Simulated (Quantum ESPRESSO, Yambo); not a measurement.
# Mg2Si (Fm-3m): Bethe-Salpeter spectra with Yambo, part 2 of 4

Aim: the absorption spectrum of Mg2Si (Fm-3m) with electron-hole interaction, and what each part of the kernel does.

Quantum ESPRESSO 7.5 and Yambo 5.3.0; PBE and many-body steps on it, plane waves. Known limits of the many-body steps: not at the basis limit; mesh may overstate the screening; coarse k mesh; bindings not settled in the k mesh.

So far. Step 4 (Screening and self-energy, 4×4×4 mesh, 157 bands …): The gap on the mesh goes from 0.20 eV to 0.64 eV, a correction of +0.44 eV. Step 5 (Empty states on the mesh, 4×4×4 mesh, 26 bands): On this mesh the gap is 0.203 eV.

## 7. Excitons

Light makes an electron and a hole together. The Bethe-Salpeter equation adds their screened attraction and their exchange, in a window of bands around the gap.

This step: Bethe-Salpeter equation on PBE with a scissors shift, plane waves, norm-conserving pseudopotentials.

The input, bse3.in:

```
optics
bss
bse
em1s
dipoles
rim_cut
RandQpts= 1000000
RandGvec= 1 RL
Chimod= "HARTREE"
BSKmod= "SEX"
BSEmod= "resonant"
BSSmod= "d"
BSENGexx= 20 Ry
BSENGBlk= 4 Ry
% BSEQptR
 1 | 1 |
%
% BSEBands
 10 | 16 |
%
% BEnRange
 0 | 5 | eV
%
% BDmRange
 0.1 | 0.1 | eV
%
BEnSteps= 101
% BLongDir
 1 | 0 | 0 |
%
% BndsRnXs
 9 | 26 |
%
NGsBlkXs= 4 Ry
% LongDrXs
 1 | 1 | 1 |
%
% KfnQP_E
 0.498 | 1.0 | 1.0 |
%
WRbsWF
FFTGvecs= 34 Ry
```

Started as:

```console
$ OMP_NUM_THREADS=1 mpirun -n 4 yambo -F bse3.in -J bse3 -C bse3 > bse3.log
```

Output:

```text
 Yambo, version 5.3.0

 [02] CORE Variables Setup
 =========================

  [... cell, symmetries and grids as in the set-up ...]

  [02.05] Energies & Occupations
  ==============================

  [X] === General ===
  [X] Electronic Temperature                        :  0.000000  0.000000 [eV K]
  [X] Bosonic    Temperature                        :  0.000000  0.000000 [eV K]
  [X] Finite Temperature mode                       : no
  [X] El. density                                   :  0.37493E+24 [cm-3]
  [X] Fermi Level                                   :  5.863860 [eV]

  [X] === Gaps and Widths ===
  [X] Conduction Band Min                           :  0.202743 [eV]
  [X] Valence Band Max                              :  0.000000 [eV]
  [X] Filled Bands                                  :  12
  [X] Empty Bands                                   :  13  26
  [X] Direct Gap                                    :  1.861210 [eV]
  [X] Direct Gap localized at k                     :  1
  [X] Indirect Gap                                  :  0.202743 [eV]
  [X] Indirect Gap between kpts                     :   1   7
  [X] Last valence band width                       :  2.659368 [eV]
  [X] 1st conduction band width                     :  2.470837 [eV]

 [03] Transferred momenta grid and indexing
 ==========================================

 [BZ sampling] Q-grid is User defined and/or read from the database

 IBZ Q-points                                      :   8
 BZ  Q-points                                      :   64

 K/Q-points units:
 rlu = crystal or reduced units; cc = cartesian coordinates; iku = interal k-units

 Q [1]          [rlu]:  0.000000  0.000000  0.000000
 Q [2]          [rlu]: -0.54531E-17 -0.54531E-17  0.25000
 Q [3]          [rlu]:  0.10906E-16  0.10906E-16 -0.50000
 Q [4]          [rlu]:  0.74882E-17  0.25000      0.25000
 Q [5]          [rlu]:  0.17297E-16  0.25000      0.50000
 Q [6]          [rlu]:  0.10906E-16  0.25000     -0.25000
 Q [7]          [rlu]: -0.14976E-16 -0.50000     -0.50000
 Q [8]          [rlu]:  0.250000 -0.500000 -0.250000

  [03.01] X + BSE indexes
  =======================

   [03.01.01] Sigma indexes
   ========================

 [04] Coloumb potential Random Integration (RIM)
 ===============================================

  [04.01] RIM initialization
  ==========================

  * Diagonal components only detected *

  8 x (sBL volume)        :  0.071778 [a.u.]
  sBZ random points       :  1000000
  Points outside the sBZ  :   7968281
  RL volume               :  0.574225 [a.u.]
  Integrated volume       :  0.576510 [a.u.]

  [04.02] RIM integrals
  =====================

  Gamma point sphere radius             :  0.075384 [a.u.]
  Points outside the sphere             :   800476
  [Int_sBZ(q=0) 1/q^2]*(Vol_sBZ)^(-1/3) =:  7.776341
                                 should be <:  7.795600

  Summary of Coulomb integrals for non-metallic bands |Q|[au] RIM/Bare

  Q [1] 0.100000E-4 0.997530 * Q [2] 0.226729 1.068569
  Q [4] 0.261805 1.067204 * Q [6] 0.370248 1.029847
  Q [5] 0.434154 1.022730 * Q [3] 0.453459 1.020753
  Q [7] 0.523609 1.017560 * Q [8] 0.585413 1.014308

 [05] External/Internal QP corrections
 =====================================

 [QP_apply] Action to be applied: USER defined scissor

  [05.01]  QP corrections report
  ==============================

  [K+QP] === General ===
  [K+QP] Electronic Temperature                     :  0.000000  0.000000 [eV K]
  [K+QP] Bosonic    Temperature                     :  0.000000  0.000000 [eV K]
  [K+QP] Finite Temperature mode                    : no
  [K+QP] El. density                                :  0.37493E+24 [cm-3]
  [K+QP] Fermi Level                                :  0.000000 [eV]

  [K+QP] === Gaps and Widths ===
  [K+QP] Conduction Band Min                        :  0.700743 [eV]
  [K+QP] Valence Band Max                           :  0.000000 [eV]
  [K+QP] Filled Bands                               :  12
  [K+QP] Empty Bands                                :  13  26
  [K+QP] Direct Gap                                 :  2.359210 [eV]
  [K+QP] Direct Gap localized at k                  :  1
  [K+QP] Indirect Gap                               :  0.700743 [eV]
  [K+QP] Indirect Gap between kpts                  :   1   7
  [K+QP] Last valence band width                    :  2.659368 [eV]
  [K+QP] 1st conduction band width                  :  2.470837 [eV]

  [coarse-grid] Minimum Bare Gap        [ev]:  0.202743
  [coarse-grid] Minimum Gap Correction  [ev]:  0.498000

  Eqp @ K [1]
  -75.97768 -75.97459 -42.75387 -42.75387 -42.75387 -42.73945 -42.73945 -42.73945
   -9.12023    -0.772582E-6 -0.966999E-7   0.00000      2.35921      3.06183      3.06183      3.06183
    6.17044   6.17044   6.97437   7.80211   7.80211   7.80211  11.70607  17.50531
  Eqp @ K [2]
  -75.97722 -75.97503 -42.75169 -42.75150 -42.75150 -42.74147 -42.74139 -42.74139
  -8.578925 -2.792046 -0.432339 -0.432339  2.150523  3.516147  3.516147  5.321833
    5.55024   5.55024   6.69235   9.74709  10.92949  10.92949  13.37789  13.37790
  Eqp @ K [3]
[...]
Eqp @ K [4]
[...]
Eqp @ K [5]
[...]
[... 2 further k-points ...]
  Eqp @ K [8]
  -75.97612 -75.97612 -42.75649 -42.75626 -42.74635 -42.74635 -42.73667 -42.73654
  -7.081949 -3.603818 -3.603818 -2.659368  3.171580  4.066186  4.066186  4.399463
    8.95871   8.95871   8.97221  10.92443  12.38912  12.40021  13.28096  13.28096

 [06] Dipoles
 ============

  [06.01] Setup: observables and procedures
  =========================================

  [WARNING] [r,Vnl^pseudo] included in position and velocity dipoles.

  [WARNING] In case H contains other non local terms, these are neglected

 [07] Static Dielectric Matrix
 =============================

 [WR./bse3//ndb.em1s]------------------------------------------------------------
  Brillouin Zone Q/K grids (IBZ/BZ)                :    8   64    8   64
  RL vectors                                       :  1471 [WF]
  Coulomb cutoff potential                         : none
  Electronic Temperature                           :  0.000000 [K]
  Bosonic    Temperature                           :  0.000000 [K]
  Static diel. fun.  energies                      : Perdew, Burke & Ernzerhof(X)+Perdew, Burke & Ernzerhof(C)
  wavefunctions                                    : Perdew, Burke & Ernzerhof(X)+Perdew, Burke & Ernzerhof(C)
  Global Gauge                                     : length
  X matrix size                                    :   65
  X band range                                     :   9  26
  X e/h energy range                               : -1.000000 -1.000000 [eV]
  X Time ordering                                  : T
  X Hxc Kernel                                     : HARTREE
  X Drude frequency                                :  0.000000  0.000000
  X poles                                          :  100.0000 [o/o]
  RL vectors in the sum                            :  1471
  [r,Vnl] included                                 : yes
  Field direction                                  :  0.577350E-5  0.577350E-5  0.577350E-5
  BZ energy Double Grid                            : no
  BZ energy DbGd points                            : 0
  BZ Q point size factor                           : -1.000000
  X Optical Averaged directions                    : none

 [08] Bethe Salpeter Equation driver
 ===================================

  [08.01] Bethe Salpeter Equation @q1
  ===================================

   [08.01.01] Transition pre-analysis @q1
   ======================================

   [08.01.02] Transition Groups build-up @q1
   =========================================

   [BSK] Transition groups (total):  16
   [BSK] Size (resonant):   768
   [BSK]         (total):   768
   [BSK] N. of matrices :  1

   [08.01.03] Loading Dipoles @q1
   ==============================

   [08.01.04] Independent Particles properties @q1
   ===============================================

   ==========================================================

   [BSE] Exchange components :   701
   [BSE] Correlation components :   65  283

    [08.01.05.01] Screened interaction header I/O
    =============================================

    [08.01.05.02] Main kernel loop
    ==============================

    [08.01.05.03] Wave-Function Phases
    ==================================

    [BSE] WF phases found       :  46.54018 [o/o]

   [08.01.06] BSE solver(s) @q1
   ============================

   [08.01.07] Diago Solver @q1
   ===========================

 [11] Game Over & Game summary
```

Hardware: 4 MPI ranks of Arm Neoverse V1, shared host.

Numbers from this step:

- transitions in the window: 768
- direct gap of the transition levels: 2.359 eV
- lowest state: 2.251 eV
- first strong exciton (over a fiftieth of the strongest listed): 2.251 eV
- binding of the lowest state below the direct gap: 0.1086 eV
- Coulomb term of one mesh cell: 0.09360 eV

The binding is 1.2 times the screened Coulomb term of one mesh cell (0.09 eV), so it is not shown settled.

The lowest state lies at 2.251 eV, 0.109 eV under the direct gap.

Lines within 3 meV are set at the lowest of them, and the highest group, which the list may cut short, is left out. Exciton lines, with heights relative to the strongest:

```
position (eV)  lines merged  strength, relative
        2.251             3                 100
        2.355             3                  39
        2.361             5                 0.0
        2.501             3                  26
        2.506             3                 0.0
        2.511             2                 0.0
        2.519             3                 0.0
```

The ε₂ has structure finer than the step of the table below, so its rows give means over 0.2 eV, whole bins alone (the curve runs from 0 to 5 eV). Peaks (eV: height): BSE 2.25: 154, 2.85: 81.1; no electron-hole interaction 2.60: 94.4, 2.95: 149.

Field along x; broadening 0.1 eV; transition window only. Limits: finite bands, cutoff and mesh; mesh may overstate the screening; exciton not shown settled in the k mesh. The ε₂ by photon energy; means over each step:

```
photon energy (eV)    BSE  no electron-hole interaction
               0.2  0.650                         0.505
               0.4  0.782                         0.592
               0.6  0.961                         0.705
               0.8   1.21                         0.854
               1.0   1.58                          1.06
               1.2   2.14                          1.35
               1.4   3.11                          1.79
               1.6   4.98                          2.51
               1.8   9.46                          3.82
               2.0   26.2                          6.78
               2.2    111                          17.3
               2.4    106                          57.7
               2.6   60.1                          84.6
               2.8   71.8                          77.3
               3.0   49.1                           129
               3.2   17.2                          54.7
               3.4   10.5                          20.1
               3.6   12.0                          20.4
               3.8   15.6                          24.5
               4.0   15.7                          22.7
               4.2   6.03                          7.54
               4.4   2.70                          3.39
               4.6   2.82                          2.80
               4.8   2.55                          2.63
```

## 8. Triplet (no exchange term)

bse4.in, as its differences from bse3.in of step 7:

```diff
@@ -12,3 +12,3 @@
 BSSmod= "d"
-BSENGexx= 20 Ry
+BSENGexx= 1 RL
 BSENGBlk= 4 Ry
```

Started as:

```console
$ OMP_NUM_THREADS=1 mpirun -n 4 yambo -F bse4.in -J bse4,bse3_W -C bse4 > bse4.log
```

Output:

```text
 Yambo, version 5.3.0

 [02] CORE Variables Setup
 =========================

  [... cell, symmetries and grids as in the set-up ...]

  [02.05] Energies & Occupations
  ==============================

  [X] === General ===
  [X] Electronic Temperature                        :  0.000000  0.000000 [eV K]
  [X] Bosonic    Temperature                        :  0.000000  0.000000 [eV K]
  [X] Finite Temperature mode                       : no
  [X] El. density                                   :  0.37493E+24 [cm-3]
  [X] Fermi Level                                   :  5.863860 [eV]

  [X] === Gaps and Widths ===
  [X] Conduction Band Min                           :  0.202743 [eV]
  [X] Valence Band Max                              :  0.000000 [eV]
  [X] Filled Bands                                  :  12
  [X] Empty Bands                                   :  13  26
  [X] Direct Gap                                    :  1.861210 [eV]
  [X] Direct Gap localized at k                     :  1
  [X] Indirect Gap                                  :  0.202743 [eV]
  [X] Indirect Gap between kpts                     :   1   7
  [X] Last valence band width                       :  2.659368 [eV]
  [X] 1st conduction band width                     :  2.470837 [eV]

 [03] Transferred momenta grid and indexing
 ==========================================

 IBZ Q-points                                      :   8
 BZ  Q-points                                      :   64

 K/Q-points units:
 rlu = crystal or reduced units; cc = cartesian coordinates; iku = interal k-units

 Q [1]          [rlu]:  0.000000  0.000000  0.000000
 Q [2]          [rlu]: -0.54531E-17 -0.54531E-17  0.25000
 Q [3]          [rlu]:  0.10906E-16  0.10906E-16 -0.50000
[...]
[K+QP] === Gaps and Widths ===
  [K+QP] Conduction Band Min                        :  0.700743 [eV]
  [K+QP] Valence Band Max                           :  0.000000 [eV]
  [K+QP] Filled Bands                               :  12
  [K+QP] Empty Bands                                :  13  26
  [K+QP] Direct Gap                                 :  2.359210 [eV]
  [K+QP] Direct Gap localized at k                  :  1
  [K+QP] Indirect Gap                               :  0.700743 [eV]
  [K+QP] Indirect Gap between kpts                  :   1   7
  [K+QP] Last valence band width                    :  2.659368 [eV]
  [K+QP] 1st conduction band width                  :  2.470837 [eV]

  [coarse-grid] Minimum Bare Gap        [ev]:  0.202743
  [coarse-grid] Minimum Gap Correction  [ev]:  0.498000

  Eqp @ K [1]
  -75.97768 -75.97459 -42.75387 -42.75387 -42.75387 -42.73945 -42.73945 -42.73945
   -9.12023    -0.772582E-6 -0.966999E-7   0.00000      2.35921      3.06183      3.06183      3.06183
    6.17044   6.17044   6.97437   7.80211   7.80211   7.80211  11.70607  17.50531
  Eqp @ K [2]
[...]
Eqp @ K [3]
[...]
Eqp @ K [4]
[...]
Eqp @ K [5]
[...]
[... 2 further k-points ...]
  Eqp @ K [8]
[...]
-7.081949 -3.603818 -3.603818 -2.659368  3.171580  4.066186  4.066186  4.399463
    8.95871   8.95871   8.97221  10.92443  12.38912  12.40021  13.28096  13.28096

 [06] Dipoles
 ============

  [06.01] Setup: observables and procedures
  =========================================

  [WARNING] [r,Vnl^pseudo] included in position and velocity dipoles.

  [WARNING] In case H contains other non local terms, these are neglected

 [07] Static Dielectric Matrix
 =============================

    [08.01.05.02] Main kernel loop
    ==============================

    [08.01.05.03] Wave-Function Phases
    ==================================

    [BSE] WF phases found       :  46.54018 [o/o]

   [08.01.06] BSE solver(s) @q1
   ============================

   [08.01.07] Diago Solver @q1
   ===========================

 [11] Game Over & Game summary
```

The lowest triplet lies at 2.190 eV; without spin-orbit coupling triplets are dark, so no spectrum is read.

## 9. Empty states on the mesh, 6×6×6 mesh, 26 bands

This step: Quantum ESPRESSO 7.5; DFT, PBE, plane waves, norm-conserving pseudopotentials.

The input, pw.in:

```
&control
  calculation = 'nscf'
  prefix = 'x'
  outdir = 'o'
  pseudo_dir = 'pseudo'
/
&system
  ibrav = 0
  nat = 3
  ntyp = 2
  ecutwfc = 76.0
  nbnd = 26
  force_symmorphic = .true.
/
&electrons
  conv_thr = 1e-9
  electron_maxstep = 80
  diago_full_acc = .true.
  diago_thr_init = 5e-6
/
ATOMIC_SPECIES
  Mg 24.305 Mg.upf
  Si 28.085 Si.upf
CELL_PARAMETERS angstrom
  -0.0000000000 3.1750000000 3.1750000000
  3.1750000000 -0.0000000000 3.1750000000
  3.1750000000 3.1750000000 -0.0000000000
ATOMIC_POSITIONS crystal
  Mg 0.2500000000 0.2500000000 0.2500000000
  Mg 0.7500000000 0.7500000000 0.7500000000
  Si 0.0000000000 0.0000000000 0.0000000000
K_POINTS automatic
  6 6 6 0 0 0
```

Started as:

```console
$ OMP_NUM_THREADS=1 mpirun -n 4 pw.x -nk 4 -in pw.in > pw.out
```

Output:

```text
[banner, memory and clock lines left out]
Program PWSCF v.7.5 starts

     Atomic positions and unit cell read from directory:
     o/x.save/

     Message from routine setup:
     using ibrav=0 with symmetry is DISCOURAGED, use correct ibrav instead

     G-vector sticks info

     bravais-lattice index     =            0
     lattice parameter (alat)  =       8.4851  a.u.
     unit-cell volume          =     431.9742 (a.u.)^3
     number of atoms/cell      =            3
     number of atomic types    =            2
     number of electrons       =        24.00
[...]
11.5363  11.5363  12.3402  13.1680  13.1680  13.1680  17.0719  22.8712
    22.8712  22.8712

          k = 0.1179 0.1179-0.1179 (  4834 PWs)   bands (ev):

[...]
20.5071  20.8527

          k = 0.2357 0.2357-0.2357 (  4813 PWs)   bands (ev):

[...]
-2.3475   2.1103   5.2837   5.2837   7.2990   8.6822   8.6822  11.0727
    11.6509  11.6509  12.4506  16.7607  16.9611  16.9611  17.9509  17.9509
    17.9988  21.2130

          k =-0.3536-0.3536 0.3536 (  4850 PWs)   bands (ev):

     [... further k-points ...]

     highest occupied, lowest unoccupied level (ev):     5.8639    6.0666

     XML data file, pseudopotentials, collected wavefunctions
```

It took 3.8 s on 4 MPI ranks; peak memory 0.23 GiB.

This step gave:

```yaml
gap: 0.2027 eV
k_of_the_valence_top: 0, 0, 0
k_of_the_conduction_bottom: 0, -0.5, -0.5
least_direct_gap: 1.861 eV
k_points_computed: 16
lowest_point_of_the_top_converged_band_above_the_valence_top: 13.49 eV
```

On this mesh the gap is 0.203 eV.

## 10. Conversion and set-up

This step: Yambo 5.3.0; conversion and set-up on PBE, plane waves, norm-conserving pseudopotentials.

Started as:

```console
$ (cd o/x.save; p2y > p2y.log; mv SAVE ../..); yambo > setup.log
```

Output:

```text
 Yambo, version 5.3.0

 [02] CORE Variables Setup
 =========================

  [02.01] Unit cells
  ==================

  Cell kind             :  FCC
  Atoms in the cell     :  Mg  Si
  number of Mg atoms    :  2
  number of Si atoms    :  1

  List of atomic masses
  Mass of Mg    :  24.30500
  Mass of Si    :  28.08500

  List of atomic coordinates    : [cc]
  Mg1       :  2.999940  2.999940  2.999940  order 1
  Mg2       :  8.999821  8.999821  8.999821  order 2
  Si1       :  0.000000  0.000000  0.000000  order 3

[...]
Q [ 1]         [rlu]:  0.000000  0.000000  0.000000
 Q [ 2]         [rlu]:  0.94081E-17 -0.18347E-16  0.16667
 Q [ 3]         [rlu]:  0.18816E-16 -0.36695E-16  0.33333
[...]
Q [ 8]         [rlu]:  0.10906E-16  0.16667     -0.33333
 Q [ 9]         [rlu]:  0.89394E-17  0.16667     -0.16667
 Q [10]         [rlu]:  0.99843E-17  0.33333      0.33333
     [... 4 further rows ...]
 Q [15]         [rlu]:  0.166667  0.333333 -0.333333
 Q [16]         [rlu]:  0.166667 -0.500000 -0.333333

  [03.01] X indexes
  =================

   [03.01.01] Sigma indexes
   ========================

 [06] Game Over & Game summary
```

Hardware: 1 MPI rank.

(Part 2 of 4 ends here.)

[Paths, hosts, dates, memory and timing lines, banners, echoed tables and standing remarks are left out of the program output.]

[Logs are printed without paths, hosts, clocks, repeated set-up lines and the standing remarks that a program may print on its own settings, such as how far it seeks lower states.]

[Runs of the session that timed out or met a known fault of the program may be left out.]

[Hosts, paths, dates, database ids (printed as entryN), source tags and the programs' standing remarks are cut or masked in the printed files.]
